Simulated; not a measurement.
## O_i (4-fold void) in ThSiO4 (I4_1/amd), charge 0

Wanted: the geometry of O_i (4-fold void) at charge 0 in ThSiO4 (I4_1/amd), and the states that it brings. We take a cell of 48 host atoms with 1 O put in.

Method: plane-wave PAW DFT, PBEsol; relaxation and single points of a defect supercell.

### 1. The starting structure

The cell holds 49 atoms: 8 Th, 8 Si and 33 O. Cell: a = 9.515 Å, b = 9.515 Å, c = 10.083 Å, α = 58.0°, β = 58.0°, γ = 64.0°. It derives from ThSiO4 (space group I4_1/amd). Nearest the centre at fractional (0.537, 0.588, 0.713): O49 at 0.00 Å, O26 at 2.00 Å, O35 at 2.00 Å, O18 at 2.01 Å, O39 at 2.01 Å, Th3 at 2.41 Å, Th6 at 2.41 Å, O47 at 2.88 Å.

Screening for the image-charge correction: ε∞ = (3.70, 3.70, 3.93), ε0 = (13.47, 13.47, 11.97), from a response run on this crystal (DFPT, PBEsol) at that run's own cell.

The cell's shortest repeat is 9.5 Å.

### 2. Relaxing the atoms, PBEsol

Random displacements of about 0.05 Å break the site symmetry at the start, so that the relaxation can reach a distorted minimum if there is one. Forces are taken at one point at (¼, ¼, ¼).

Contents of q0.relax/input.yaml:

```yaml
crystal:
  lattice:
    - [0.0, 7.12975487, 6.30160584]
    - [7.12975487, 0.0, 6.30160584]
    - [7.12975487, 7.12975487, 0.0]
  atoms:
    - { symbol: Th, position: [0.0, 0.0, 0.5] }
    - { symbol: Th, position: [0.25, 0.25, 0.75] }
    - { symbol: Th, position: [0.5, 0.5, 0.0] }
    - { symbol: Th, position: [0.75, 0.75, 0.25] }
    - { symbol: Th, position: [0.125, 0.625, 0.375] }
    - { symbol: Th, position: [0.375, 0.875, 0.625] }
    - { symbol: Th, position: [0.625, 0.125, 0.875] }
    - { symbol: Th, position: [0.875, 0.375, 0.125] }
    - { symbol: Si, position: [0.0, 0.0, 0.0] }
    - { symbol: Si, position: [0.25, 0.25, 0.25] }
    - { symbol: Si, position: [0.5, 0.5, 0.5] }
    - { symbol: Si, position: [0.75, 0.75, 0.75] }
    - { symbol: Si, position: [0.125, 0.625, 0.875] }
    - { symbol: Si, position: [0.375, 0.875, 0.125] }
    - { symbol: Si, position: [0.625, 0.125, 0.375] }
    - { symbol: Si, position: [0.875, 0.375, 0.625] }
    - { symbol: O, position: [0.24484005, 0.42207044, 0.25515995] }
    - { symbol: O, position: [0.49484005, 0.67207044, 0.50515995] }
    - { symbol: O, position: [0.74484005, 0.92207044, 0.75515995] }
    - { symbol: O, position: [0.99484005, 0.17207044, 0.00515995] }
    - { symbol: O, position: [0.11984005, 0.79707044, 0.70292956] }
    - { symbol: O, position: [0.36984005, 0.04707044, 0.95292956] }
    - { symbol: O, position: [0.61984005, 0.29707044, 0.20292956] }
    - { symbol: O, position: [0.86984005, 0.54707044, 0.45292956] }
    - { symbol: O, position: [0.04707044, 0.36984005, 0.63015995] }
    - { symbol: O, position: [0.29707044, 0.61984005, 0.88015995] }
    - { symbol: O, position: [0.54707044, 0.86984005, 0.13015995] }
    - { symbol: O, position: [0.79707044, 0.11984005, 0.38015995] }
    - { symbol: O, position: [0.17207044, 0.99484005, 0.82792956] }
    - { symbol: O, position: [0.42207044, 0.24484005, 0.07792956] }
    - { symbol: O, position: [0.67207044, 0.49484005, 0.32792956] }
    - { symbol: O, position: [0.92207044, 0.74484005, 0.57792956] }
    - { symbol: O, position: [0.07792956, 0.25515995, 0.24484005] }
    - { symbol: O, position: [0.32792956, 0.50515995, 0.49484005] }
    - { symbol: O, position: [0.57792956, 0.75515995, 0.74484005] }
    - { symbol: O, position: [0.82792956, 0.00515995, 0.99484005] }
    - { symbol: O, position: [0.20292956, 0.88015995, 0.29707044] }
    - { symbol: O, position: [0.45292956, 0.13015995, 0.54707044] }
    - { symbol: O, position: [0.70292956, 0.38015995, 0.79707044] }
    - { symbol: O, position: [0.95292956, 0.63015995, 0.04707044] }
    - { symbol: O, position: [0.13015995, 0.45292956, 0.86984005] }
    - { symbol: O, position: [0.38015995, 0.70292956, 0.11984005] }
    - { symbol: O, position: [0.63015995, 0.95292956, 0.36984005] }
    - { symbol: O, position: [0.88015995, 0.20292956, 0.61984005] }
    - { symbol: O, position: [0.00515995, 0.82792956, 0.17207044] }
    - { symbol: O, position: [0.25515995, 0.07792956, 0.42207044] }
    - { symbol: O, position: [0.50515995, 0.32792956, 0.67207044] }
    - { symbol: O, position: [0.75515995, 0.57792956, 0.92207044] }
  supercell: [1, 1, 1]
  defects: [{ interstitial: { symbol: O, position: [0.5367, 0.5883, 0.7133] } }]
basis:
  ecutwfc: 420
  xc_grid: 2
hamiltonian:
  xc: pbesol
kpoints:
  mp_grid: { grid: [1, 1, 1], shift: [0.25, 0.25, 0.25] }
scf:
  occupations: { method: fixed }
  max_iter: 60
output:
  forces: true
  charged_corrections: { epsilon: [3.7, 3.7, 3.93], static_epsilon: [13.47, 13.47, 11.97] }
relax:
  f_tol: 0.02
  max_steps: 80
  random_displacement: { amplitude: 0.05, seed: 3086 }
checkpoint:
  write: "../q0.relax.run"
  compress: false
  write_wavefunctions: true
  write_every: 100000
```

On the command line:

```bash
dft run input.yaml --threads 4 --pin off --max-ram 7536MiB --backend cpu --events-out ev --progress --plain --runs-dir out
```

Numbers of over 12 decimals in the logs are rounded to 6 here.

The log of the run:

```text
[... repeated set-up lines and file paths are left out, and long positions are rounded to six places ...]
Engine: dft, aarch64-unknown-linux-gnu
Pseudopotentials: kind: paw
Pseudopotential: Th, paw, valence charge 12, recommended cutoff 420 eV (normal), Th.paw
Pseudopotential: Si, paw, valence charge 4, recommended cutoff 420 eV (normal), Si.paw
Pseudopotential: O, paw, valence charge 6, recommended cutoff 420 eV (normal), O.paw
Functional definition: PBEsol
  exchange = pbesol_x
  correlation = pbesol_c
Crystal: 49 atoms, lattice volume = 640.664 Å³
Basis set: ecut = 420 eV, 12505 PW (Γ), exchange–correlation on 128×128×144 points (8 copies of the dense FFT grid, shifted against one another)
Bands: 212, of which v1, the nominal top of the filled ones, is band 163 counted from 1 (162 counted from 0)
Symmetry: 1 space group operations
k-points: 1
Non-local potential: Th, projectors of the file, l = 0: 3, l = 1: 2, l = 2: 2, l = 3: 3
Non-local potential: Si, projectors of the file, l = 0: 2, l = 1: 2, l = 2: 2
Non-local potential: O, projectors of the file, l = 0: 2, l = 1: 2, l = 2: 1
PAW form: soft (Blöchl's): semilocal exchange-correlation on the pseudo side does not see the compensation charge
PAW frozen core: Th, regenerated for the run's functional, and the local potential with it (the file was generated under x = pbe(κ = 0.804, μ = 0.219515), c = pbe(β = 0.066725))
PAW frozen core: Si, regenerated for the run's functional, and the local potential with it (the file was generated under x = pbe(κ = 0.804, μ = 0.219515), c = pbe(β = 0.066725))
PAW frozen core: O, regenerated for the run's functional, and the local potential with it (the file was generated under x = pbe(κ = 0.804, μ = 0.219515), c = pbe(β = 0.066725))
PAW one-centre angular grid: Th, 590 points (default); XC on 64 Gauss nodes
PAW one-centre angular grid: Si, 110 points (default); XC on 64 Gauss nodes
PAW one-centre angular grid: O, 110 points (default); XC on 64 Gauss nodes
Initial density: superposition of atomic densities (neutral atoms: chi_scale 0, normalization atom), corrected by the library's trained network
Initial wavefunctions: pseudopotential atomic-orbital guess
Functional: x = pbesol(κ = 0.804, μ = 0.123457), c = pbesol(β = 0.046)
SCF iter   1: F=—  HF=-128002.854150 eV  |F-HF|=—  |Δ(HF+E_count)|=         —  Δρ=2.74e-2  dr2=3.74e0  ethr=1.77e-3  ⟨swp⟩=7.0  Hψ=778  notcnv=0  defer=45
preconditioner: auto → Resta (q_TF=auto, 2.438 Å⁻¹)  ε∞=5.0  [insulator: Δε(μ)=0.324 eV  Ē_g=12.916 eV  n_scr=160 (ndim 8)  ℏωp=25.8 eV  f_vac=0.032  ε∞_Penn≈5.0]
SCF iter   2: F=—  HF=-128002.349527 eV  |F-HF|=—  |Δ(HF+E_count)|=   5.05e-1  Δρ=3.14e-2  dr2=3.89e0  ethr=1.15e-3  ⟨swp⟩=5.0  Hψ=386  notcnv=0  defer=46
SCF iter   3: F=—  HF=-128002.338607 eV  |F-HF|=—  |Δ(HF+E_count)|=   1.09e-2  Δρ=2.38e-2  dr2=2.08e0  ethr=1.15e-3  ⟨swp⟩=3.0  Hψ=345  notcnv=0  defer=46
SCF iter   4: F=—  HF=-128002.166209 eV  |F-HF|=—  |Δ(HF+E_count)|=   1.72e-1  Δρ=1.57e-2  dr2=8.90e-1  ethr=6.38e-4  ⟨swp⟩=2.0  Hψ=169  notcnv=0  defer=44
SCF iter   5: F=—  HF=-128002.076217 eV  |F-HF|=—  |Δ(HF+E_count)|=   9.00e-2  Δρ=1.36e-2  dr2=4.79e-1  ethr=2.73e-4  ⟨swp⟩=2.0  Hψ=169  notcnv=0  defer=44
SCF iter   6: F=—  HF=-128002.125947 eV  |F-HF|=—  |Δ(HF+E_count)|=   4.97e-2  Δρ=2.23e-2  dr2=1.33e0  ethr=1.47e-4  ⟨swp⟩=2.0  Hψ=171  notcnv=0  defer=45  recentre
SCF iter   7: F=—  HF=-128002.059979 eV  |F-HF|=—  |Δ(HF+E_count)|=   6.60e-2  Δρ=7.14e-3  dr2=8.96e-2  ethr=1.47e-4  ⟨swp⟩=2.0  Hψ=224  notcnv=0  defer=47
SCF iter   8: F=—  HF=-128002.107651 eV  |F-HF|=—  |Δ(HF+E_count)|=   4.77e-2  Δρ=3.43e-2  dr2=1.93e0  ethr=2.75e-5  ⟨swp⟩=3.0  Hψ=294  notcnv=0  defer=47  recentre
SCF iter   9: F=—  HF=-128002.061537 eV  |F-HF|=—  |Δ(HF+E_count)|=   4.61e-2  Δρ=2.12e-2  dr2=1.38e0  ethr=2.75e-5  ⟨swp⟩=2.0  Hψ=170  notcnv=0  defer=47
SCF iter  10: F=—  HF=-128002.091335 eV  |F-HF|=—  |Δ(HF+E_count)|=   2.98e-2  Δρ=1.56e-2  dr2=7.66e-1  ethr=2.75e-5  ⟨swp⟩=2.0  Hψ=292  notcnv=0  defer=46
SCF iter  11: F=—  HF=-128002.096565 eV  |F-HF|=—  |Δ(HF+E_count)|=   5.23e-3  Δρ=1.74e-2  dr2=9.25e-1  ethr=2.75e-5  ⟨swp⟩=1.0  Hψ=168  notcnv=0  defer=44
SCF iter  12: F=—  HF=-128002.083580 eV  |F-HF|=—  |Δ(HF+E_count)|=   1.30e-2  Δρ=1.61e-2  dr2=7.95e-1  ethr=2.75e-5  ⟨swp⟩=1.0  Hψ=168  notcnv=0  defer=44
SCF iter  13: F=—  HF=-128002.064545 eV  |F-HF|=—  |Δ(HF+E_count)|=   1.90e-2  Δρ=1.21e-2  dr2=4.52e-1  ethr=2.75e-5  ⟨swp⟩=2.0  Hψ=169  notcnv=0  defer=44
SCF iter  14: F=—  HF=-128002.057246 eV  |F-HF|=—  |Δ(HF+E_count)|=   7.30e-3  Δρ=8.17e-3  dr2=1.86e-1  ethr=2.75e-5  ⟨swp⟩=1.0  Hψ=168  notcnv=0  defer=44
SCF iter  15: F=—  HF=-128002.053090 eV  |F-HF|=—  |Δ(HF+E_count)|=   4.16e-3  Δρ=5.84e-3  dr2=6.02e-2  ethr=2.75e-5  ⟨swp⟩=1.0  Hψ=168  notcnv=0  defer=44
SCF iter  16: F=—  HF=-128002.058693 eV  |F-HF|=—  |Δ(HF+E_count)|=   5.60e-3  Δρ=1.09e-2  dr2=3.63e-1  ethr=1.85e-5  ⟨swp⟩=1.0  Hψ=168  notcnv=0  defer=44  recentre
SCF iter  17: F=—  HF=-128002.055866 eV  |F-HF|=—  |Δ(HF+E_count)|=   2.83e-3  Δρ=9.83e-3  dr2=2.92e-1  ethr=1.85e-5  ⟨swp⟩=1.0  Hψ=168  notcnv=0  defer=44
SCF iter  18: F=—  HF=-128002.058681 eV  |F-HF|=—  |Δ(HF+E_count)|=   2.81e-3  Δρ=1.78e-2  dr2=9.13e-1  ethr=1.85e-5  ⟨swp⟩=1.0  Hψ=168  notcnv=0  defer=44  recentre
SCF iter  19: F=—  HF=-128002.054078 eV  |F-HF|=—  |Δ(HF+E_count)|=   4.60e-3  Δρ=9.93e-3  dr2=3.03e-1  ethr=1.85e-5  ⟨swp⟩=1.0  Hψ=168  notcnv=0  defer=44
SCF iter  20: F=—  HF=-128002.069073 eV  |F-HF|=—  |Δ(HF+E_count)|=   1.50e-2  Δρ=3.55e-2  dr2=2.42e0  ethr=1.85e-5  ⟨swp⟩=2.0  Hψ=169  notcnv=0  defer=44  recentre
SCF iter  21: F=—  HF=-128002.064047 eV  |F-HF|=—  |Δ(HF+E_count)|=   5.03e-3  Δρ=3.38e-2  dr2=2.70e0  ethr=1.85e-5  ⟨swp⟩=1.0  Hψ=168  notcnv=0  defer=44
SCF iter  22: F=—  HF=-128002.053335 eV  |F-HF|=—  |Δ(HF+E_count)|=   1.07e-2  Δρ=6.00e-3  dr2=8.41e-2  ethr=1.85e-5  ⟨swp⟩=1.0  Hψ=168  notcnv=0  defer=44
SCF iter  23: F=—  HF=-128002.052022 eV  |F-HF|=—  |Δ(HF+E_count)|=   1.31e-3  Δρ=6.31e-3  dr2=1.06e-1  ethr=1.85e-5  ⟨swp⟩=1.0  Hψ=168  notcnv=0  defer=44
SCF iter  24: F=—  HF=-128002.051869 eV  |F-HF|=—  |Δ(HF+E_count)|=   1.53e-4  Δρ=2.92e-3  dr2=1.96e-2  ethr=1.85e-5  ⟨swp⟩=1.0  Hψ=168  notcnv=0  defer=44
SCF iter  25: F=—  HF=-128002.051783 eV  |F-HF|=—  |Δ(HF+E_count)|=   8.60e-5  Δρ=3.07e-3  dr2=2.73e-2  ethr=6.01e-6  ⟨swp⟩=1.0  Hψ=168  notcnv=0  defer=44
SCF iter  26: F=—  HF=-128002.051789 eV  |F-HF|=—  |Δ(HF+E_count)|=   6.44e-6  Δρ=3.65e-3  dr2=3.94e-2  ethr=6.01e-6  ⟨swp⟩=1.0  Hψ=168  notcnv=0  defer=44
SCF iter  27: F=—  HF=-128002.051766 eV  |F-HF|=—  |Δ(HF+E_count)|=   2.28e-5  Δρ=1.51e-3  dr2=6.10e-3  ethr=6.01e-6  ⟨swp⟩=1.0  Hψ=168  notcnv=0  defer=44
SCF iter  28: F=—  HF=-128002.052424 eV  |F-HF|=—  |Δ(HF+E_count)|=   6.57e-4  Δρ=1.26e-3  dr2=2.61e-3  ethr=1.87e-6  ⟨swp⟩=1.0  Hψ=212  notcnv=0  defer=44
SCF iter  29: F=—  HF=-128002.052425 eV  |F-HF|=—  |Δ(HF+E_count)|=   1.43e-6  Δρ=1.53e-3  dr2=5.68e-3  ethr=8.01e-7  ⟨swp⟩=1.0  Hψ=168  notcnv=0  defer=44
SCF iter  30: F=—  HF=-128002.052442 eV  |F-HF|=—  |Δ(HF+E_count)|=   1.67e-5  Δρ=2.70e-3  dr2=1.20e-2  ethr=8.01e-7  ⟨swp⟩=1.0  Hψ=168  notcnv=0  defer=44
SCF iter  31: F=—  HF=-128002.052402 eV  |F-HF|=—  |Δ(HF+E_count)|=   3.97e-5  Δρ=8.99e-4  dr2=1.29e-3  ethr=8.01e-7  ⟨swp⟩=1.0  Hψ=168  notcnv=0  defer=44
SCF iter  32: F=-128002.052391 eV  HF=-128002.052396 eV  |F-HF|=5.19e-6  |Δ(HF+E_count)|=   6.07e-6  Δρ=4.78e-5  dr2=6.99e-6  ethr=3.07e-9  ⟨swp⟩=3.0  Hψ=541  notcnv=0
SCF 1 converged in 32 iterations: F = -128002.052391 eV  dr2 = 6.99e-6
  greatest PAW one-centre occupation: 0.980 electrons in one spin orbital (limit 2), on the Th atom at site 3 (counted from 0), in its partial waves of l = 0
relax step   1: F+E_penalty+E_count = -128002.05239063 eV  Δ(F+E_penalty+E_count) = +0.000e0 eV  max|allowed force component| = 3.151e0 eV/Å  Δτ_max = 0.0000 Å  (32 SCF iters, dr2 threshold 1.00e-5 eV, accepted)
[... the SCF cycles and remarks between the steps are left out from here to the last step ...]
relax step   2: F+E_penalty+E_count = -128003.65783105 eV  Δ(F+E_penalty+E_count) = -1.605e0 eV  max|allowed force component| = 1.835e0 eV/Å  Δτ_max = 0.1948 Å  (21 SCF iters, dr2 threshold 1.00e-4 eV, accepted)
relax step   3: F+E_penalty+E_count = -128004.67749841 eV  Δ(F+E_penalty+E_count) = -1.020e0 eV  max|allowed force component| = 2.491e0 eV/Å  Δτ_max = 0.2000 Å  (9 SCF iters, dr2 threshold 1.00e-4 eV, accepted)
relax step   4: F+E_penalty+E_count = -128005.44463487 eV  Δ(F+E_penalty+E_count) = -7.671e-1 eV  max|allowed force component| = 1.964e0 eV/Å  Δτ_max = 0.1958 Å  (7 SCF iters, dr2 threshold 1.00e-4 eV, accepted)
relax step   5: F+E_penalty+E_count = -128006.08068217 eV  Δ(F+E_penalty+E_count) = -6.360e-1 eV  max|allowed force component| = 1.500e0 eV/Å  Δτ_max = 0.1951 Å  (7 SCF iters, dr2 threshold 1.00e-4 eV, accepted)
relax step   6: F+E_penalty+E_count = -128006.46283015 eV  Δ(F+E_penalty+E_count) = -3.821e-1 eV  max|allowed force component| = 1.278e0 eV/Å  Δτ_max = 0.1934 Å  (6 SCF iters, dr2 threshold 1.00e-4 eV, accepted)
relax step   7: F+E_penalty+E_count = -128006.64161790 eV  Δ(F+E_penalty+E_count) = -1.788e-1 eV  max|allowed force component| = 8.744e-1 eV/Å  Δτ_max = 0.1214 Å  (6 SCF iters, dr2 threshold 1.00e-4 eV, accepted)
relax step   8: F+E_penalty+E_count = -128006.83324146 eV  Δ(F+E_penalty+E_count) = -1.916e-1 eV  max|allowed force component| = 3.466e-1 eV/Å  Δτ_max = 0.2000 Å  (6 SCF iters, dr2 threshold 1.00e-4 eV, accepted)
relax step   9: F+E_penalty+E_count = -128006.85561285 eV  Δ(F+E_penalty+E_count) = -2.237e-2 eV  max|allowed force component| = 2.933e-1 eV/Å  Δτ_max = 0.0725 Å  (6 SCF iters, dr2 threshold 1.89e-5 eV, accepted)
relax step  10: F+E_penalty+E_count = -128006.86674029 eV  Δ(F+E_penalty+E_count) = -1.113e-2 eV  max|allowed force component| = 8.205e-2 eV/Å  Δτ_max = 0.0392 Å  (6 SCF iters, dr2 threshold 1.35e-5 eV, accepted)
relax step  11: F+E_penalty+E_count = -128006.86803655 eV  Δ(F+E_penalty+E_count) = -1.296e-3 eV  max|allowed force component| = 3.245e-2 eV/Å  Δτ_max = 0.0096 Å  (6 SCF iters, dr2 threshold 5.27e-7 eV, accepted)
SCF iter   1: F=—  HF=-128006.867420 eV  |F-HF|=—  |Δ(HF+E_count)|=         —  Δρ=2.33e-4  dr2=1.30e-4  ethr=3.88e-7  ⟨swp⟩=4.0  Hψ=426  notcnv=0  defer=47
SCF iter   2: F=—  HF=-128006.867402 eV  |F-HF|=—  |Δ(HF+E_count)|=   1.74e-5  Δρ=1.20e-4  dr2=3.65e-5  ethr=4.00e-8  ⟨swp⟩=2.0  Hψ=375  notcnv=0  defer=40
SCF iter   3: F=—  HF=-128006.868145 eV  |F-HF|=—  |Δ(HF+E_count)|=   7.43e-4  Δρ=4.91e-5  dr2=1.27e-5  ethr=1.12e-8  ⟨swp⟩=2.0  Hψ=327  notcnv=0  defer=40
SCF iter   4: F=—  HF=-128006.868143 eV  |F-HF|=—  |Δ(HF+E_count)|=   2.45e-6  Δρ=1.05e-5  dr2=6.31e-7  ethr=3.88e-9  ⟨swp⟩=2.0  Hψ=327  notcnv=0  defer=40
SCF iter   5: F=—  HF=-128006.868143 eV  |F-HF|=—  |Δ(HF+E_count)|=   2.19e-8  Δρ=4.51e-6  dr2=1.19e-7  ethr=1.93e-10  ⟨swp⟩=2.0  Hψ=327  notcnv=0  defer=40
SCF iter   6: F=-128006.868143 eV  HF=-128006.868143 eV  |F-HF|=1.35e-9  |Δ(HF+E_count)|=   9.39e-9  Δρ=1.31e-6  dr2=1.23e-8  ethr=3.07e-11  ⟨swp⟩=4.0  Hψ=640  notcnv=0
SCF 12 converged in 6 iterations: F = -128006.868143 eV  dr2 = 1.23e-8
relax step  12: F+E_penalty+E_count = -128006.86814282 eV  Δ(F+E_penalty+E_count) = -1.063e-4 eV  max|allowed force component| = 8.116e-3 eV/Å  Δτ_max = 0.0025 Å  (6 SCF iters, accepted)
NSCF: frozen V_eff on 1 k-points
the band table was solved once a step of the walk had ended and its energy, with any forces and stress, was formed, with the checks that follow a solve (1070 applications of the Hamiltonian). They found nothing against the state; [...]
SCF converged after 6 iterations
Free energy (F): -128006.868143 eV
Harris-Foulkes:  -128006.868143 eV  (|F-HF|=1.35e-9)
Internal energy: -128006.868143 eV  (E = F + TS)
E sigma→0 (E₀):  -128006.868143 eV
Fermi energy:    7.887789 eV
--- Per-component energies (eV) ---
  E_band       = -356.268894
  E_kinetic    = 8019.269537
  E_local      = -15745.405683  (includes V_loc(G=0)·N_el)
  E_nonlocal   = 3055.690531
  E_hartree    = 5414.970879
  E_xc         = -5968.010566
  E_vxc        = -4930.228086  (∫ρ·V_xc dr)
  E_paw        = -104014.541516  (= ΣΔE_a)
  E_vpaw       = -1585.618304  (= ΣTr[D̂ρ^β])
  E_aug_tail   = 0.081492  (compensation charges beyond the density's cutoff)
  E_ewald      = -18771.438433
  E_core_change = 2.515615  (= ΣΔE_core)
  E_smearing   = -0.000000  (= −TS)
  E_closure    = -0.000000  (closes the sum)
  Σ components = -128006.868143   (vs F -128006.868143, Δ=0.00e0)
--- Forces (eV/Å), atoms counted from 1 ---
  atom   1  Th    -0.00105585    -0.00104187     0.00128230
  atom   2  Th    -0.00127520     0.00093433     0.00064843
  atom   3  Th     0.00222943     0.00431759     0.00115957
  [... 2 atoms left out ...]
  atom   6  Th     0.00105960    -0.00161750     0.00169534
  [... 4 atoms left out ...]
  atom  11  Si     0.00042334     0.00115929    -0.00148760
  [... 6 atoms left out ...]
  atom  18  O      0.00241588     0.00268077    -0.00329992
  [... 5 atoms left out ...]
  atom  24  O     -0.00003952     0.00006755    -0.00019821
  [... 1 atom left out ...]
  atom  26  O     -0.00365149     0.00530072     0.00346505
  [... 8 atoms left out ...]
  atom  35  O     -0.00092944    -0.00053140    -0.00059600
  [... 3 atoms left out ...]
  atom  39  O      0.00197655    -0.00150900    -0.00047785
  [... 7 atoms left out ...]
  atom  47  O      0.00232073    -0.00071528     0.00217498
  [... 1 atom left out ...]
  atom  49  O      0.00398098    -0.00203096    -0.00033655
  max |Σ_I F_I| component: 4.33e-5 eV/Å
--- Band table (eV) ---
  k-point 0: bands = ["-28.6695", "-28.6473", "-28.6311", "-28.6275", [... 204 left out ...] "13.9482", "13.9623", "13.9642", "13.9804"]
--- Relaxed structure (12 steps of the walk, 12 accepted, 0 SCFs on fresh bases) ---
  F+E_penalty+E_count = -128006.86814282 eV   max|allowed force component| = 8.116e-3 eV/Å
  atoms:
    - { symbol: Th, position: [0.005651, 0.000558, 0.496394] }
    - { symbol: Th, position: [0.253159, 0.251400, 0.743711] }
    - { symbol: Th, position: [0.509803, 0.496977, -0.001407] }
    [... 2 atoms left out ...]
    - { symbol: Th, position: [0.383087, 0.870276, 0.623604] }
    [... 4 atoms left out ...]
    - { symbol: Si, position: [0.502144, 0.502576, 0.491677] }
    [... 6 atoms left out ...]
    - { symbol: O, position: [0.497755, 0.681348, 0.484176] }
    [... 5 atoms left out ...]
    - { symbol: O, position: [0.872052, 0.548431, 0.448265] }
    [... 1 atom left out ...]
    - { symbol: O, position: [0.249040, 0.632243, 0.929865] }
    [... 8 atoms left out ...]
    - { symbol: O, position: [0.580866, 0.761762, 0.746230] }
    [... 3 atoms left out ...]
    - { symbol: O, position: [0.712613, 0.377247, 0.794904] }
    [... 7 atoms left out ...]
    - { symbol: O, position: [0.509573, 0.330224, 0.662891] }
    [... 1 atom left out ...]
    - { symbol: O, position: [0.399387, 0.571194, 0.799132] }
```

Elapsed: 85 s, on 4 threads of Arm Neoverse V1, shared host; peak memory 1.1 GiB; 5.4 min of CPU time.

Step by step:

| step | energy less that of the first step (eV) | largest force component (eV/Å) |
| --- | --- | --- |
| 1 | 0.0000 | 3.1509 |
| 2 | -1.6054 | 1.8354 |
| 3 | -2.6251 | 2.4913 |
| 4 | -3.3922 | 1.9639 |
| 5 | -4.0283 | 1.4998 |
| 6 | -4.4104 | 1.2783 |
| 7 | -4.5892 | 0.8744 |
| 8 | -4.7808 | 0.3466 |
| 9 | -4.8032 | 0.2933 |
| 10 | -4.8143 | 0.0821 |
| 11 | -4.8156 | 0.0325 |
| 12 | -4.8158 | 0.0081 |

The atoms that moved most (Å, from the sites as typed, ahead of the random displacement, the mean shift of all atoms taken out):

| atom | dx | dy | dz | length |
| --- | --- | --- | --- | --- |
| O49 | 0.494 | -0.356 | -0.973 | 1.147 |
| O26 | 0.446 | 0.023 | -0.224 | 0.500 |
| O40 | 0.008 | -0.175 | -0.066 | 0.187 |
| O18 | -0.080 | -0.117 | 0.077 | 0.162 |
| Si13 | 0.033 | -0.112 | -0.077 | 0.140 |
| O17 | -0.005 | 0.103 | 0.023 | 0.105 |
| O19 | -0.010 | 0.082 | 0.053 | 0.098 |
| O35 | 0.061 | 0.042 | 0.061 | 0.096 |

The largest force component ends at 0.0081 eV/Å, within the tolerance of 0.02 eV/Å. The energy fell by 4.82 eV, counted from the randomly displaced start.

Neighbours of O49 at the end:

| atom | distance (Å) |
| --- | --- |
| O26 | 1.485 |
| Si13 | 2.331 |
| Th3 | 2.394 |
| Th6 | 2.413 |
| O18 | 2.499 |
| O35 | 2.702 |
| O39 | 2.723 |
| O21 | 2.810 |
| O47 | 2.819 |
| O41 | 2.827 |

Among the atoms that came to bonding distance: O26–O49 1.49 Å (from 2.00).

[end of part 1 of 2]

[Logs are printed without paths, hosts, clocks, repeated set-up lines and the standing remarks that a program may print on its own settings, such as how far it seeks lower states.]

[Hosts, paths, dates, database ids (printed as entryN), source tags and the programs' standing remarks are cut or masked in the printed files.]

[A defect's name tells the site on which it was built; relaxed atoms can leave that site.]

[For some hosts the program warned that the k-mesh of the response run may be too coarse for force constants and the static dielectric constant; such warnings are not shown here.]
